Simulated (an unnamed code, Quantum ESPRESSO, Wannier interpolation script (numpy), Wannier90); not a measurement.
# AgAu: intrinsic spin Hall effect, part 2 of 2

Aim: the intrinsic spin Hall conductivity of AgAu and its change with filling.

Quantum ESPRESSO and Wannier90; PBE, plane waves, spinors with spin–orbit coupling; Wannier interpolation.

So far. Step 2 (Self-consistent run): The run, held to time reversal, converged; its Fermi energy lies at 18.33 eV on this program's zero.

## Step 7: Check of the interpolation

Level of this step: PBE plane-wave DFT on spinors with spin-orbit coupling, PseudoDojo norm-conserving fully relativistic potentials; Wannier interpolation (Wannier90).

Before any sum the model is held against the path.

File w.win:

```
(the same file with)
geninterp = true
```

Command:

```sh
OMP_NUM_THREADS=1 postw90.x w > geninterp.out
```

What it wrote:

```text
[excerpt: banners, tables of k-points and intermediate centres left out]
                                    SYSTEM
                                    ------
                              Lattice Vectors (Ang)
                    a_1     2.935167   0.000000   0.000000
                    a_2    -1.467583   2.541929   0.000000
                    a_3     0.000000   0.000000   4.696905
                   Unit Cell Volume:      35.04354  (Ang^3)
                        Reciprocal-Space Vectors (Ang^-1)
                    b_1     2.140657   1.235909  -0.000000
                    b_2     0.000000   2.471818   0.000000
                    b_3     0.000000  -0.000000   1.337729
 *----------------------------------------------------------------------------*
 |   Site       Fractional Coordinate          Cartesian Coordinate (Ang)     |
 +----------------------------------------------------------------------------+
 | ag   1   0.00000   0.00000   0.50000   |    0.00000   0.00000   2.34845    |
 | au   1   0.66667   0.33333   0.00000   |    1.46758   0.84731   0.00000    |
 *----------------------------------------------------------------------------*
 *-------------------------------- POSTW90 -----------------------------------*
 |  Number of Wannier Functions               :                36             |
 |  Number of electrons per state             :                 1             |
 |  Scissor shift applied to conduction bands :             0.000             |
 |  Number of valence bands                   :       not defined             |
 |  Fermi energy (eV)                         :             0.000             |
 |  Output verbosity (1=low, 5=high)          :                 1             |
 |  Timing Level (1=low, 5=high)              :                 1             |
[... cut ...]
 *----------------------------------------------------------------------------*
 *----------------------------------------------------------------------------*
 *------------------------Generic Band Interpolation--------------------------*
 |  Compute Properties at given k-points      :                 T             |
 |  Calculate band gradients                  :                 F             |
 |  Write data into a single file             :                 T             |
 *----------------------------------------------------------------------------*
 *---------------------------------- K-MESH ----------------------------------*
 +----------------------------------------------------------------------------+
 |                    Distance to Nearest-Neighbour Shells                    |
 |                    ------------------------------------                    |
 |          Shell             Distance (Ang^-1)          Multiplicity         |
 |          -----             -----------------          ------------         |
 +----------------------------------------------------------------------------+
 | The b-vectors are chosen automatically                                     |
 | The following shells are used:                       1,  2                 |
 +----------------------------------------------------------------------------+
 |                        Shell   # Nearest-Neighbours                        |
 |                        -----   --------------------                        |
 |                          1               2                                 |
 |                          2               6                                 |
 +----------------------------------------------------------------------------+
 | Completeness relation is fully satisfied [Eq. (B1), PRB 56, 12847 (1997)]  |
 +----------------------------------------------------------------------------+
 |                  b_k Vectors (Ang^-1) and Weights (Ang^2)                  |
 |                  ----------------------------------------                  |
 |            No.         b_k(x)      b_k(y)      b_k(z)        w_b           |
 |            ---        --------------------------------     --------        |
 +----------------------------------------------------------------------------+
 |                           b_k Directions (Ang^-1)                          |
 |                           -----------------------                          |
 |            No.           x           y           z                         |
 |            ---        --------------------------------                     |
 +----------------------------------------------------------------------------+
 Reading restart information from file w.chk :
 written on   at 23:19:57 ... done
 *---------------------------------------------------------------------------*
 |                      Generic Band Interpolation routines                  |
 *---------------------------------------------------------------------------*
 |                                All done.                                  |
 *---------------------------------------------------------------------------*
 *===========================================================================*
 *===========================================================================*
 All done: postw90 exiting
```

Wannier model against the run's bands. The electronic bands at the labelled points (eV, zero at the Fermi level; # counts the bands kept):

```tsv
point	#19	#20	#21	#22	#23	#24	#25	#26
Γ	-2.69	-2.69	-2.06	-2.06	-0.44	-0.44	3.80	3.80
halfway	-2.92	-2.92	-2.16	-2.16	3.38	3.38	4.13	4.13
M	-1.66	-1.66	0.27	0.27	1.68	1.68	6.46	6.46
halfway	-2.12	-2.05	0.97	1.17	1.62	1.80	6.85	7.14
K	-2.33	-2.31	1.82	1.87	3.24	3.25	3.46	3.47
halfway	-2.44	-2.37	-2.30	-2.08	4.29	4.30	4.34	4.43
Γ	-2.69	-2.69	-2.06	-2.06	-0.44	-0.44	3.80	3.80
halfway	-2.88	-2.88	-2.25	-2.25	-2.18	-2.06	7.25	7.25
A	-2.96	-2.96	-2.70	-2.70	-2.21	-2.21	13.55	13.55
halfway	-2.64	-2.64	-2.19	-2.19	-1.57	-1.57	11.29	11.30
L	-1.66	-1.66	0.47	0.47	1.01	1.01	3.65	3.65
```

The same for DFT:

```tsv
point	#19	#20	#21	#22	#23	#24	#25	#26
Γ	-2.69	-2.69	-2.06	-2.06	-0.44	-0.44	3.61	3.61
M	-1.66	-1.66	0.09	0.09	1.42	1.42	6.22	6.22
K	-2.33	-2.30	1.84	1.86	3.17	3.22	3.32	3.33
Γ	-2.69	-2.69	-2.06	-2.06	-0.44	-0.44	3.61	3.61
A	-2.96	-2.96	-2.69	-2.69	-2.21	-2.21	11.00	11.00
L	-1.66	-1.66	0.32	0.32	0.86	0.86	3.37	3.37
```

Numbers from this step:

| Item | Value |
| --- | --- |
| miss along the path near the Fermi energy, r.m.s. | 0.0932 eV |
| miss along the path near the Fermi energy, largest | 0.2624 eV |

## Step 8: Sums over the zone

The spin Berry curvature peaks sharply where spin–orbit coupling splits states near the Fermi energy, so the sum is repeated on finer meshes, and a temperature smooths the occupation step.

A script takes Wannier90's subspace and gauge as they are, with no iterations of its own, and reads the exact spin matrices. Pairs of states closer than 0.02 eV are damped in the spin and orbital sums (the key broadening serves the optics alone). Meshes are rounded to multiples of the Wannier mesh, and the results are averaged over the point group, which imposes its zeros and equalities. The key l_leaves_out drops the listed p shells from the orbital operator. 

File berry.in:

```
seed = w
model = wannier90
reduce_mesh = true
fermi_energy = 18.32524
temperature = 300
threads = 2
electrons = 22
meshes = 25 25 15  55 55 33  80 80 48
outer_window = 9.45 56.1
frozen_window = 9.45 21.33
l_leaves_out = 2 5  # p shells of the metals
broadening = 0.2
plane = -0.5 -0.5 -0.0  1 0 0  0 1 0
plane_points = 61
node_window = 0.2
node_mesh = 14
```

Command:

```sh
python berry.py berry.in
```

What it wrote:

```text
Wannier interpolation of Berry-phase quantities

 bands 74, functions 36, k-points 75 (5 5 3), neighbours 8
 states in the outer window: 66 to 72; frozen: 22 to 24
 subspace: Omega_I = 26.5093 A^2 [...]; least singular value of the projections 1.88e-01; [...]; share on the trial orbitals 0.9950
 total spread 45.7001 A^2
   n      centre (A)                     spread (A^2)
   1    0.0000    0.0000    2.3485     1.8290
   2    0.0000    0.0000    2.3485     1.8290
   3    0.0000    0.0000    2.3485     1.9629
   4    0.0000    0.0000    2.3485     1.9629
   5    0.0000   -0.0335    2.3485     1.9430
   6    0.0000   -0.0335    2.3485     1.9430
[...]
sums are averaged over 24 operations of the point group (12 with time reversal)
 Fermi level of the model for 22 electrons at 300 K: 18.4114 eV (+86 meV from the typed one)
 model ready after 7 s

 anomalous Hall conductivity at the Fermi level (S/cm)
   mesh            T = 0: yz          zx          xy    |  T: yz          zx          xy       seconds   points summed
   25   25   15          0.0         0.0         0.0  |         0.0         0.0         0.0      11.8      9375
   55   55   33          0.0         0.0         0.0  |         0.0         0.0         0.0       9.1      7200
   80   80   48          0.0         0.0         0.0  |         0.0         0.0         0.0      25.4     20250
 mesh 25 25 15: spin Hall z:xy x:yz y:zx     269.0     450.8     136.3; orbital     185.1      52.3     129.4; Nernst   0.000   0.000   0.000
 mesh 55 55 33: spin Hall z:xy x:yz y:zx     274.9     592.3     151.3; orbital     187.7      66.4     129.8; Nernst   0.000   0.000   0.000
 mesh 80 80 48: spin Hall z:xy x:yz y:zx     268.5     547.6     166.1; orbital     186.7      61.5     130.9; Nernst   0.000   0.000   0.000
 largest part removed by the averaging on the shifted mesh 25 25 15 (noise of model and mesh): ahc 3, shc 101, ohc 2

 at the Fermi level, T = 300 K: states below 22.000, density of states 0.596 /eV a cell
[...]
plasma energies xx yy zz (eV):    8.552    8.552    7.905
[...]
spin Hall conductivity ((hbar/e) S/cm); rows current, columns field
   x         0.0        0.0        0.0
             0.0        0.0      547.6
             0.0     -166.1        0.0
   y         0.0        0.0     -547.6
             0.0        0.0        0.0
           166.1        0.0        0.0
   z         0.0      268.5        0.0
          -268.5        0.0        0.0
             0.0        0.0        0.0
 orbital (atom-centred) Hall conductivity ((hbar/e) S/cm); rows current, columns field
   x         0.0        0.0        0.0
             0.0        0.0       61.5
             0.0     -130.9        0.0
   y         0.0        0.0      -61.5
             0.0        0.0        0.0
           130.9        0.0        0.0
   z         0.0      186.7        0.0
          -186.7        0.0        0.0
             0.0        0.0        0.0
[...]
curvature map on 61 x 61 points: largest |Omega| x y z (A^2)        0.0        0.0        2.5

 touching points of neighbouring bands within 0.2 eV: 4 found (1 s; the search isn't exhaustive)
    k (fractional)              lower band  E-EF (eV)  Chern number
   0.0000  -0.2700   0.2961       23      -0.087 line or unresolved
  -0.2700   0.0000   0.2961       23      -0.087 line or unresolved
  -0.2787   0.0000  -0.2902       23       0.067 line or unresolved
   0.0000  -0.2787  -0.2902       23       0.067 line or unresolved

 done after 60 s
```

The job ended after 60 s (2 threads; peak memory 0.42 GiB; 1.8 min of CPU time).

The model misses the run's bands near the Fermi energy by more than 50 meV r.m.s. or 400 meV, so its sums are not taken as properties.

This step gave:

```yaml
least_singular_value_of_the_projections: 0.1882
miss_along_the_path_near_the_fermi_energy_r_m_s: 0.0932 eV
miss_along_the_path_near_the_fermi_energy_largest: 0.2624 eV
```

## Step 9: Spin Hall conductivity by postw90

postw90 gives one component by its own formula, as a check of size and sign.

File w.win:

```
(the same file with)
berry = true
berry_task = shc
shc_method = qiao
berry_kmesh = 15 15 9
shc_alpha = 3
shc_beta = 1
shc_gamma = 2
kubo_adpt_smr = false
kubo_smr_fixed_en_width = 0.1
fermi_energy_min = 17.3252
fermi_energy_max = 19.3252
fermi_energy_step = 0.1
```

Command:

```sh
OMP_NUM_THREADS=1 mpirun -n 2 postw90.x w > shc.out
```

What it wrote:

```text
[excerpt: banners, tables of k-points and intermediate centres left out]
                                    SYSTEM
                                    ------
                              Lattice Vectors (Ang)
                    a_1     2.935167   0.000000   0.000000
                    a_2    -1.467583   2.541929   0.000000
                    a_3     0.000000   0.000000   4.696905
                   Unit Cell Volume:      35.04354  (Ang^3)
                        Reciprocal-Space Vectors (Ang^-1)
                    b_1     2.140657   1.235909  -0.000000
                    b_2     0.000000   2.471818   0.000000
                    b_3     0.000000  -0.000000   1.337729
 *----------------------------------------------------------------------------*
 |   Site       Fractional Coordinate          Cartesian Coordinate (Ang)     |
 +----------------------------------------------------------------------------+
 | ag   1   0.00000   0.00000   0.50000   |    0.00000   0.00000   2.34845    |
 | au   1   0.66667   0.33333   0.00000   |    1.46758   0.84731   0.00000    |
 *----------------------------------------------------------------------------*
 *-------------------------------- POSTW90 -----------------------------------*
 |  Number of Wannier Functions               :                36             |
 |  Number of electrons per state             :                 1             |
 |  Scissor shift applied to conduction bands :             0.000             |
 |  Number of valence bands                   :       not defined             |
 |  Fermi energy     :      21 steps from   17.325 to   19.325 eV             |
 |  Output verbosity (1=low, 5=high)          :                 1             |
 |  Timing Level (1=low, 5=high)              :                 1             |
[... cut ...]
 +----------------------------------------------------------------------------+
 | Completeness relation is fully satisfied [Eq. (B1), PRB 56, 12847 (1997)]  |
 +----------------------------------------------------------------------------+
 |                  b_k Vectors (Ang^-1) and Weights (Ang^2)                  |
 |                  ----------------------------------------                  |
 |            No.         b_k(x)      b_k(y)      b_k(z)        w_b           |
 |            ---        --------------------------------     --------        |
 +----------------------------------------------------------------------------+
 |                           b_k Directions (Ang^-1)                          |
 |                           -----------------------                          |
 |            No.           x           y           z                         |
 |            ---        --------------------------------                     |
 +----------------------------------------------------------------------------+
 Reading restart information from file w.chk :
 written on   at 23:19:57 ... done
 Reading overlaps from w.mmn in get_AA_R
 Reading spin matrices from w.spn in get_SS_R : Created
 Reading spin matrices from w.spn in get_SHC_R : Created
 Reading overlaps from w.mmn in get_SHC_R
 Properties calculated in module  b e r r y
   * Spin Hall Conductivity
     Qiao's SHC (Phys.Rev.B 98.214402)
     Fermi energy scan
 Calculation started
 Interpolation grid: 15 15 9
 Using fixed smearing
       fixed smearing width    0.100 eV
 Output data files related to Spin Hall conductivity:
   * w-shc-fermiscan.dat
 All done: postw90 exiting
```

T = 0 K, mesh [15, 15, 9]. Spin Hall conductivity, y:zx against shift of the Fermi energy, zero at the Fermi energy typed for the model:

```tsv
shift of the Fermi energy (eV)	spin Hall conductivity, y:zx ((hbar/e) S/cm)
-1.000	473
-0.900	326
-0.800	250
-0.700	242
-0.600	231
-0.500	121
-0.400	210
-0.300	209
-0.200	144
-0.100	60
0.000	271
0.100	82.1
0.200	170
0.300	198
0.400	184
0.500	150
0.600	192
0.700	174
0.800	116
0.900	88
1.000	-339
```

The scan is centred on the Fermi energy typed for the model. At zero temperature and on this coarse mesh it is a rough check.

## Step 10: Results

```json
{
  "Hall conductivities": "none obtained"
}
```

In words: No Hall value is taken from this chain: the model missed its limits, as told above.

[Logs and program files are shortened in this print: banners, set-up blocks, solver, clock and traceback lines can be left out without a mark of their own.]

[Logs are printed without paths, hosts, clocks, repeated set-up lines and the standing remarks that a program may print on its own settings, such as how far it seeks lower states.]

[Hosts, paths, dates, database ids (printed as entryN), source tags and the programs' standing remarks are cut or masked in the printed files.]

[Where a cell is said to come from a database of computed structures, the database is the Materials Project.]

[Lattice constants of own cells that a recipe calls measured were typed without a cited source.]

[This study's Quantum ESPRESSO runs used version 7.5.]
